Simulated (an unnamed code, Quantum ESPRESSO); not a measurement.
# Bilayer H-MoS2: surface electronic structure, part 6 of 6

How far below the vacuum do the levels of bilayer H-MoS2 lie, and where along the normal do they sit?

From the literature, measured:
- Band energy, upper valence subband at Gamma (VB maximum), binding energy against Fermi level (approximate): 1.3 eV (ARPES; MBE-grown, nominal 1.4 ML, bilayer growth on graphene/Ir(111); 20 K; Mixed-thickness sample (1.4 ML total coverage); relative to the substrate-dependent Fermi level). “Narrow photoluminescence peak of epitaxial MoS2 on graphene/Ir(111)”, 2018, arxiv:1809.01886.
- Band energy, valence band maximum at Gamma relative to Fermi level, bilayer: -1.25 eV (ARPES; CVD bilayer flake transferred onto epitaxial graphene on SiC; 300 K; Referenced to the Fermi level, so depends on doping and band alignment with the graphene/SiC substrate). “Large area molybdenum disulphide- epitaxial graphene vertical Van der Waals heterostructures”, 2016, pmc:4894673.
- Band energy, shift of valence band maximum towards Fermi level from monolayer to bilayer: 0.15 eV (spatially resolved valence-band photoemission (XPEEM); APCVD-grown islands on graphite; 20 K; Difference between two island locations on HOPG, from angle-integrated spectra relative to Fermi level; measurement temperature not shown in the passage). “Inter-Layer Coupling Induced Valence Band Edge Shift in Mono- to Few-Layer MoS2”, 2017, pmc:5233980.

The unnamed code and Quantum ESPRESSO 7.5; DFT, PBEsol, plane-wave PAW, default files, scalar-relativistic (the session's first sound run).

So far. Step 4 (Bands by layer): The largest force component on a free atom is 0.097 eV/Å. The relaxation held a dispersion term that this run leaves out, so the two needn't agree; the term doesn't enter the levels.

**8. Quantum ESPRESSO: bands**

Level of this step: DFT, PBEsol, plane waves, ultrasoft GBRV pseudopotentials, scalar-relativistic (Quantum ESPRESSO).

The bands are solved at chosen points on the fixed potential, and their plane-wave coefficients give each state's share by layer.

File bands.in:

```
&control
  calculation = 'bands'
  prefix = 'pes'
  outdir = './tmp'
  pseudo_dir = './pp'
  verbosity = 'high'
/
&system
  ibrav = 0
  nat = 6
  ntyp = 2
  ecutwfc = 40.0
  ecutrho = 200.0
  occupations = 'smearing'
  nbnd = 34
  smearing = 'fd'
  degauss = 0.00147
/
&electrons
  conv_thr = 3.6e-08
  mixing_beta = 0.3
  electron_maxstep = 120
  mixing_mode = 'local-TF'
  diago_full_acc = .true.
/
ATOMIC_SPECIES
S 32.0600 s_pbesol_v1.4.uspp.F.UPF
Mo 95.9500 mo_pbesol_v1.uspp.F.UPF
CELL_PARAMETERS angstrom
 3.112862662 0.000000000 -0.000000000
 -1.556431331 2.695818144 0.000000000
 -0.000000000 0.000000000 24.292296000
ATOMIC_POSITIONS crystal
S 0.333333333 0.666666667 0.685088443
Mo 0.666666667 0.333333333 0.620703891
S 0.333333333 0.666666667 0.556332152
S 0.666666667 0.333333333 0.443667848
Mo 0.333333333 0.666666667 0.379296109
S 0.666666667 0.333333333 0.314911557
K_POINTS crystal
48
 0.33333333 0.33333333 0.00000000 1
 0.31666667 0.31666667 0.00000000 1
 0.30000000 0.30000000 0.00000000 1
 0.28333333 0.28333333 0.00000000 1
 0.26666667 0.26666667 0.00000000 1
 0.25000000 0.25000000 0.00000000 1
 ! [... 40 more points ...]
 0.36666667 0.26666667 0.00000000 1
 0.35000000 0.30000000 0.00000000 1
```

Run with:

```
> OMP_NUM_THREADS=1 mpirun -n 4 pw.x -nk 4 -in bands.in > bands.out
```

Numbers of over 12 decimals in the logs are rounded to 6 here.

The program printed:

```text
[banner, memory and clock lines left out]
Program PWSCF v.7.5 starts

          URL

     Atomic positions and unit cell read from directory:
     ./tmp/pes.save/

     Message from routine setup:
     using ibrav=0 with symmetry is DISCOURAGED, use correct ibrav instead

     G-vector sticks info

     bravais-lattice index     =            0
     lattice parameter (alat)  =       5.8825  a.u.
     unit-cell volume          =    1375.6746 (a.u.)^3
     number of atoms/cell      =            6
     number of atomic types    =            2
     number of electrons       =        52.00
     number of Kohn-Sham states=           34
     kinetic-energy cutoff     =      40.0000  Ry
     charge density cutoff     =     200.0000  Ry
     Exchange-correlation= SLA  PW   PSX  PSC
                           (   1   4  10   8   0   0   0)

     celldm(1)=   5.882458  celldm(2)=   0.000000  celldm(3)=   0.000000
     celldm(4)=   0.000000  celldm(5)=   0.000000  celldm(6)=   0.000000

     crystal axes: (cart. coord. in units of alat)
               a(1) = (   1.000000   0.000000  -0.000000 )
               a(2) = (  -0.500000   0.866025   0.000000 )
               a(3) = (  -0.000000   0.000000   7.803844 )

     reciprocal axes: (cart. coord. in units 2 pi/alat)
               b(1) = (  1.000000  0.577350  0.000000 )
               b(2) = ( -0.000000  1.154701 -0.000000 )
               b(3) = (  0.000000  0.000000  0.128142 )

     PseudoPot. # 1 for S  read from file:
     ./pp/s_pbesol_v1.4.uspp.F.UPF
     Pseudo is Ultrasoft + core correction, Zval =  6.0
     Generated by new atomic code, or converted to UPF format
     Using radial grid of  907 points,  6 beta functions with:
                l(1) =   0
                l(2) =   0
                l(3) =   1
                l(4) =   1
                l(5) =   2
                l(6) =   2
     Q(r) pseudized with  8 coefficients,  rinner =    1.300   1.300   1.300
                                                       1.300   1.300

     PseudoPot. # 2 for Mo read from file:
     ./pp/mo_pbesol_v1.uspp.F.UPF
     Pseudo is Ultrasoft + core correction, Zval = 14.0
     Generated by new atomic code, or converted to UPF format
     Using radial grid of  889 points,  6 beta functions with:
                l(1) =   0
                l(2) =   0
                l(3) =   1
                l(4) =   1
                l(5) =   2
                l(6) =   2
     Q(r) pseudized with  6 coefficients,  rinner =    1.000   1.000   1.000
                                                       1.000   1.000

     atomic species   valence    mass     pseudopotential
     S                 6.00    32.06000     S ( 1.00)
     Mo               14.00    95.95000     Mo( 1.00)

     12 Sym. Ops., with inversion, found

                                    s                        frac. trans.

      isym =  1     identity

 cryst.   s( 1) = (     1          0          0      )
                  (     0          1          0      )
                  (     0          0          1      )

 cart.    s( 1) = (  1.0000000  0.0000000  0.0000000 )
                  (  0.0000000  1.0000000  0.0000000 )
                  (  0.0000000  0.0000000  1.0000000 )

      isym =  2     180 deg rotation - cart. axis [1,0,0]

 cryst.   s( 2) = (     1          0          0      )
                  (    -1         -1          0      )
                  (     0          0         -1      )

 cart.    s( 2) = (  1.0000000 -0.0000000  0.0000000 )
                  (  0.0000000 -1.0000000  0.0000000 )
                  (  0.0000000  0.0000000 -1.0000000 )

      isym =  3     120 deg rotation - cryst. axis [0,0,1]

 cryst.   s( 3) = (     0          1          0      )
                  (    -1         -1          0      )
                  (     0          0          1      )

 cart.    s( 3) = ( -0.5000000 -0.8660254  0.0000000 )
[...]
isym =  4     120 deg rotation - cryst. axis [0,0,-1]

 cryst.   s( 4) = (    -1         -1          0      )
[...]
cart.    s( 4) = ( -0.5000000  0.8660254  0.0000000 )
[...]
isym =  5     180 deg rotation - cryst. axis [0,1,0]

 cryst.   s( 5) = (    -1         -1          0      )
[...]
cart.    s( 5) = ( -0.5000000 -0.8660254  0.0000000 )
[...]
isym =  6     180 deg rotation - cryst. axis [1,1,0]

 cryst.   s( 6) = (     0          1          0      )
[...]
cart.    s( 6) = ( -0.5000000  0.8660254  0.0000000 )
[...]
isym =  7     inversion

 cryst.   s( 7) = (    -1          0          0      )
[...]
cart.    s( 7) = ( -1.0000000 -0.0000000  0.0000000 )
[...]
isym =  8     inv. 180 deg rotation - cart. axis [1,0,0]

 cryst.   s( 8) = (    -1          0          0      )
[...]
cart.    s( 8) = ( -1.0000000  0.0000000  0.0000000 )
[...]
isym =  9     inv. 120 deg rotation - cryst. axis [0,0,1]

 cryst.   s( 9) = (     0         -1          0      )
[...]
cart.    s( 9) = (  0.5000000  0.8660254  0.0000000 )
[...]
isym = 10     inv. 120 deg rotation - cryst. axis [0,0,-1]

 cryst.   s(10) = (     1          1          0      )
[...]
2        Mo     tau(   2) = (  0.6666667  0.3333333  0.6207039  )
         3        S      tau(   3) = (  0.3333333  0.6666667  0.5563322  )
         4        S      tau(   4) = (  0.6666667  0.3333333  0.4436678  )
         5        Mo     tau(   5) = (  0.3333333  0.6666667  0.3792961  )
         6        S      tau(   6) = (  0.6666667  0.3333333  0.3149116  )

     number of k points=    48  Fermi-Dirac smearing, width (Ry)=  0.0015
                       cart. coord. in units 2pi/alat
        k(    1) = (   0.3333333   0.5773503   0.0000000), wk =   0.0416667
        k(    2) = (   0.3166667   0.5484828   0.0000000), wk =   0.0416667
        k(    3) = (   0.3000000   0.5196152   0.0000000), wk =   0.0416667
        k(    4) = (   0.2833333   0.4907477   0.0000000), wk =   0.0416667
        k(    5) = (   0.2666667   0.4618802   0.0000000), wk =   0.0416667
        k(    6) = (   0.2500000   0.4330127   0.0000000), wk =   0.0416667
        k(    7) = (   0.2333333   0.4041452   0.0000000), wk =   0.0416667
        k(    8) = (   0.2166667   0.3752777   0.0000000), wk =   0.0416667
        k(    9) = (   0.2000000   0.3464102   0.0000000), wk =   0.0416667
        k(   10) = (   0.1833333   0.3175426   0.0000000), wk =   0.0416667
[...]
cryst. coord.
[...]
k(   44) = (   0.4166667   0.1666667   0.0000000), wk =   0.0416667
        k(   45) = (   0.4000000   0.2000000   0.0000000), wk =   0.0416667
        k(   46) = (   0.3833333   0.2333333   0.0000000), wk =   0.0416667
        k(   47) = (   0.3666667   0.2666667   0.0000000), wk =   0.0416667
        k(   48) = (   0.3500000   0.3000000   0.0000000), wk =   0.0416667

     Dense  grid:    65649 G-vectors     FFT dimensions: (  27,  27, 216)

     Smooth grid:    47015 G-vectors     FFT dimensions: (  24,  24, 192)

     The potential is recalculated from file :
     ./tmp/pes.save/charge-density

     negative rho (up, down):  3.100E-03 0.000E+00
     Starting wfcs are   42 randomized atomic wfcs

     Band Structure Calculation
     Davidson diagonalization with overlap

     Computing kpt #:     1  of    12 on this pool

     Computing kpt #:     2  of    12 on this pool

     Computing kpt #:     3  of    12 on this pool

     Computing kpt #:     4  of    12 on this pool

     Computing kpt #:     5  of    12 on this pool

     Computing kpt #:     6  of    12 on this pool

     Computing kpt #:     7  of    12 on this pool

     Computing kpt #:     8  of    12 on this pool

     Computing kpt #:     9  of    12 on this pool

     Computing kpt #:    10  of    12 on this pool

     Computing kpt #:    11  of    12 on this pool

     Computing kpt #:    12  of    12 on this pool

     ethr =  6.92E-11,  avg # of iterations = 32.4

     End of band structure calculation

          k = 0.3333 0.5774 0.0000 (  5910 PWs)   bands (ev):

   -58.0955 -58.0955 -32.4308 -32.4308 -32.3774 -32.3774 -32.2640 -32.2640
    -9.4184  -9.4184  -9.3526  -9.3526  -3.2504  -3.0958  -2.3709  -2.3709
    -1.8618  -1.6334  -1.1870  -1.1870  -0.4830  -0.4830   0.4018   0.4018
     2.4552   2.6072   4.4601   4.4601   5.1120   5.9035   6.2727   6.2727
     7.7505   7.7505

          k = 0.3167 0.5485 0.0000 (  5916 PWs)   bands (ev):

   -58.0957 -58.0957 -32.4383 -32.4383 -32.3673 -32.3673 -32.2644 -32.2644
    -9.4493  -9.4048  -9.3639  -9.3615  -3.2299  -3.0768  -2.4814  -2.4155
    -1.7354  -1.6053  -1.2099  -1.1175  -0.5707  -0.4065   0.3326   0.5034
     2.4250   2.5762   4.4833   4.5069   5.1291   5.9111   6.2069   6.2790
     7.6731   7.7901

          k = 0.3000 0.5196 0.0000 (  5910 PWs)   bands (ev):

   -58.0964 -58.0964 -32.4507 -32.4507 -32.3468 -32.3468 -32.2658 -32.2658
    -9.5032  -9.4060  -9.3949  -9.3940  -3.1675  -3.0170  -2.6527  -2.5262
[...]
7.5654   7.7955

          k = 0.2833 0.4907 0.0000 (  5910 PWs)   bands (ev):

[...]
7.4391   7.7752

          k = 0.2667 0.4619 0.0000 (  5888 PWs)   bands (ev):

[...]
7.3107   7.7360

          k = 0.2500 0.4330 0.0000 (  5890 PWs)   bands (ev):

[...]
7.1966   7.6837

          k = 0.2333 0.4041 0.0000 (  5898 PWs)   bands (ev):

[...]
7.1059   7.6216

          k = 0.2167 0.3753 0.0000 (  5906 PWs)   bands (ev):

[...]
7.0366   7.5470

          k = 0.2000 0.3464 0.0000 (  5894 PWs)   bands (ev):

[...]
k = 0.1833 0.3175 0.0000 (  5890 PWs)   bands (ev):

[...]
k = 0.4167 0.4330 0.0000 (  5900 PWs)   bands (ev):

[...]
6.9830   7.4478

          k = 0.4000 0.4619 0.0000 (  5918 PWs)   bands (ev):

[...]
7.1838   7.6019

          k = 0.3833 0.4907 0.0000 (  5908 PWs)   bands (ev):

[...]
7.3768   7.7175

          k = 0.3667 0.5196 0.0000 (  5928 PWs)   bands (ev):

[...]
2.3634   2.5182   4.5662   4.5964   5.1989   5.9525   6.1593   6.1889
     7.5427   7.7808

          k = 0.3500 0.5485 0.0000 (  5918 PWs)   bands (ev):

   -58.0957 -58.0957 -32.4394 -32.4394 -32.3664 -32.3664 -32.2644 -32.2644
    -9.4457  -9.4064  -9.3626  -9.3603  -3.2313  -3.0789  -2.4743  -2.4324
    -1.7312  -1.6357  -1.1614  -1.1336  -0.5600  -0.4128   0.3325   0.4975
     2.4283   2.5808   4.4865   4.5012   5.1325   5.9151   6.2259   6.2642
     7.6690   7.7894

     XML data file, pseudopotentials, collected wavefunctions

```

A(k,E), total over k along the path and E. Zero: valence-band maximum.

Values in eV⁻¹, 12 rows by 16 columns, each cell a mean:
```
1.5 3.0 3.7 3.7 4.2 7.1 7.7 7.8 5.7 3.4 2.3 2.7 3.3 3.2 2.2 1.5
2.4 2.0 1.9 2.4 2.6 0.8 0.4 0.5 1.5 2.7 2.9 2.0 1.2 1.3 2.0 2.4
0.3 0.2 0.4 0.7 0.2 0.2 0.3 0.2 0.2 0.2 0.2 0.1 0.1 0.1 0.2 0.3
0.8 0.2 0.1 0.2 0.3 1.1 1.1 1.2 0.7 0.2 0.1 0.1 0.2 0.2 0.3 0.9
1.5 2.1 1.8 1.7 2.8 1.8 1.3 1.5 2.2 1.6 0.5 1.4 2.6 2.2 2.0 1.5
0.2 0.9 2.5 3.1 1.8 2.6 4.8 3.8 2.2 3.5 4.9 3.4 2.2 1.6 0.4 0.2
2.2 1.7 1.5 2.3 3.4 4.1 2.0 3.0 4.4 3.3 1.8 2.1 2.2 3.0 2.7 2.2
2.3 2.8 2.5 1.9 2.9 4.0 4.5 4.4 2.8 1.7 2.2 2.1 1.9 1.7 2.7 2.4
3.3 3.8 3.2 4.2 2.9 0.5 0.2 0.3 1.8 3.4 2.3 1.6 1.7 2.0 2.5 3.1
2.4 0.7 2.3 1.5 0.6 0.2 0.1 0.1 0.3 1.2 2.4 2.3 1.7 1.5 1.4 2.5
3.0 4.0 2.4 1.7 1.4 1.1 1.1 1.1 1.3 1.7 2.0 2.0 2.1 2.7 3.8 3.0
0.7 0.3 0.2 0.2 0.5 1.1 1.1 1.1 0.9 0.3 0.4 1.5 2.0 1.7 0.7 0.7
```
Columns: k along the path (Å⁻¹) from 0 to 3.18; rows upwards: E (eV) from -7.20 to 2.63.

Peaks of A(k,E) at the labelled points: for each region the eleven nearest the zero at most, each over 6 % of that point's highest, and the highest may be left out; weight and spread sum the levels within three half widths or 0.3 eV, so near peaks share levels. Peaks of the spectral function, the first 40 of 73 rows:

| point | weight on | E (eV) | A (1/eV) | weight near the peak | rms spread of levels (eV) |
| --- | --- | --- | --- | --- | --- |
| K | total | -4.82 | 4.218 | 2 | 0.114 |
| K | total | -4.36 | 6.768 | 2 | 0 |
| K | total | -3.66 | 6.644 | 2 | 0 |
| K | total | -2.78 | 6.521 | 2 | 0 |
| K | total | -0.7 | 4.278 | 2 | 0.076 |
| K | total | -0.6 | 4.275 | 2 | 0.076 |
| K | total | 1.28 | 6.509 | 2 | 0 |
| K | total | 1.94 | 3.429 | 1 | 0 |
| K | top | -4.82 | 1.257 | 0.616 | 0.114 |
| K | top | -4.36 | 2.251 | 0.669 | 0 |
| K | top | -3.66 | 2.227 | 0.673 | 0 |
| K | top | -2.78 | 1.772 | 0.54 | 0 |
| K | top | -0.7 | 1.777 | 0.838 | 0.076 |
| K | top | -0.6 | 1.795 | 0.838 | 0.076 |
| K | top | 1.28 | 2.674 | 0.825 | 0 |
| K | top | 1.94 | 1.096 | 0.314 | 0 |
| K | middle | -4.82 | 1.705 | 0.767 | 0.114 |
| K | middle | -4.36 | 2.267 | 0.662 | 0 |
| K | middle | -3.66 | 2.19 | 0.654 | 0 |
| K | middle | -2.78 | 2.977 | 0.919 | 0 |
| K | middle | -0.7 | 0.723 | 0.324 | 0.076 |
| K | middle | -0.6 | 0.685 | 0.324 | 0.076 |
| K | middle | 1.28 | 1.162 | 0.351 | 0 |
| K | middle | 1.94 | 1.238 | 0.373 | 0 |
| Γ | total | -6.96 | 3.257 | 1 | 0 |
| Γ | total | -6.18 | 3.267 | 1 | 0 |
| Γ | total | -3.24 | 15.69 | 5 | 0.015 |
| Γ | total | -2.04 | 13.29 | 5 | 0.061 |
| Γ | total | -1 | 3.415 | 1 | 0 |
| Γ | total | 0 | 3.311 | 1 | 0 |
| Γ | total | 2.3 | 13.9 | 6 | 0.098 |
| Γ | total | 2.5 | 10.87 | 8 | 0.15 |
| Γ | top | -6.96 | 1.102 | 0.337 | 0 |
| Γ | top | -6.18 | 1.334 | 0.41 | 0 |
| Γ | top | -3.24 | 6.026 | 1.917 | 0.014 |
| Γ | top | -2.04 | 4.76 | 1.81 | 0.062 |
| Γ | top | -1 | 1.352 | 0.4 | 0 |
| Γ | top | 0 | 0.747 | 0.22 | 0 |
| Γ | top | 2.32 | 4.196 | 1.946 | 0.1 |
| Γ | top | 2.5 | 3.832 | 2.526 | 0.143 |

Levels are drawn here with a half width of 0.1 eV, so heights of A(k,E) don't compare between steps with other widths.

**9. The programs side by side**

Same cell, functional and SCF mesh; potentials, basis and cutoffs are each program's own. Levels count from each run's own zero.

```
                             quantity  unnamed    QE
ionisation potential, upper face (eV)    5.30   5.31
                      level at K (eV)   -0.73  -0.73
                      level at K (eV)   -0.58  -0.58
                      level at K (eV)    1.27   1.28
                      level at K (eV)    1.93   1.93
                      level at Γ (eV)   -2.04  -2.04
                      level at Γ (eV)   -1.92  -1.91
                      level at Γ (eV)   -1.01  -1.01
                      level at Γ (eV)    0.00   0.00
                      level at M (eV)   -1.58  -1.57
                      level at M (eV)   -1.39  -1.39
                      level at M (eV)   -1.39  -1.39
                      level at M (eV)   -1.30  -1.29
```

**10. What came out**

```
ionisation potential          : 5.30 eV
electron affinity (Kohn–Sham) : 4.28 eV
```

What this shows: The valence top of bilayer H-MoS2 lies 5.30 eV below the vacuum and the lowest empty level 4.28 eV. The gap on the path is indirect, from Γ to a point between K and Γ. The scalar-relativistic gap is 0.18 eV wider than in the crystal as given, the usual direction, since the bands that disperse along the stacking narrow in few sheets; relaxation of the sheet may add to it. At 21.2 eV the valence spectrum has its highest listed peaks within 10.8 eV at 1.4 eV (Mo 4d), 2.6 eV (S 3p), 3.8 eV (Mo 4d), 4.4 eV (Mo 4d) and 5.9 eV (Mo 4d). At 1486.7 eV the valence spectrum has its highest listed peaks within 13 eV at 1.4 eV (Mo 4d), 2.6 eV (Mo 4d), 3.8 eV (Mo 4d), 4.5 eV (Mo 4d) and 12.8 eV (S 3s). The shell named is the one with most of the intensity, cross sections included, not always the one with most states there. In the main run, from 1486.7 eV towards hard X-rays the S 3s share grows by 38 points, as its cross section falls more slowly with photon energy than those of the shells it gains on. The plane-wave programs agree on the ionisation potential, upper face to 0.01 eV. Over the 12 levels in this table, those of QE differ from the unnamed code's by 0.002 eV on average and 0.004 eV at most, matching each to the nearest level within 0.3 eV. No difference from the measured values is worked out, since they weren't matched one to one with these outputs. The affinity uses the Kohn–Sham gap, which is too small, so the true affinity is lower and the true ionisation potential usually higher.

[Logs are printed without paths, hosts, clocks, repeated set-up lines and the standing remarks that a program may print on its own settings, such as how far it seeks lower states.]

[Hosts, paths, dates, database ids (printed as entryN), source tags and the programs' standing remarks are cut or masked in the printed files.]

[Maps of the electrostatic potential energy from the unnamed code leave out the sawtooth potential of an applied field or a dipole correction, so their vacuum need not be flat; work functions include it.]
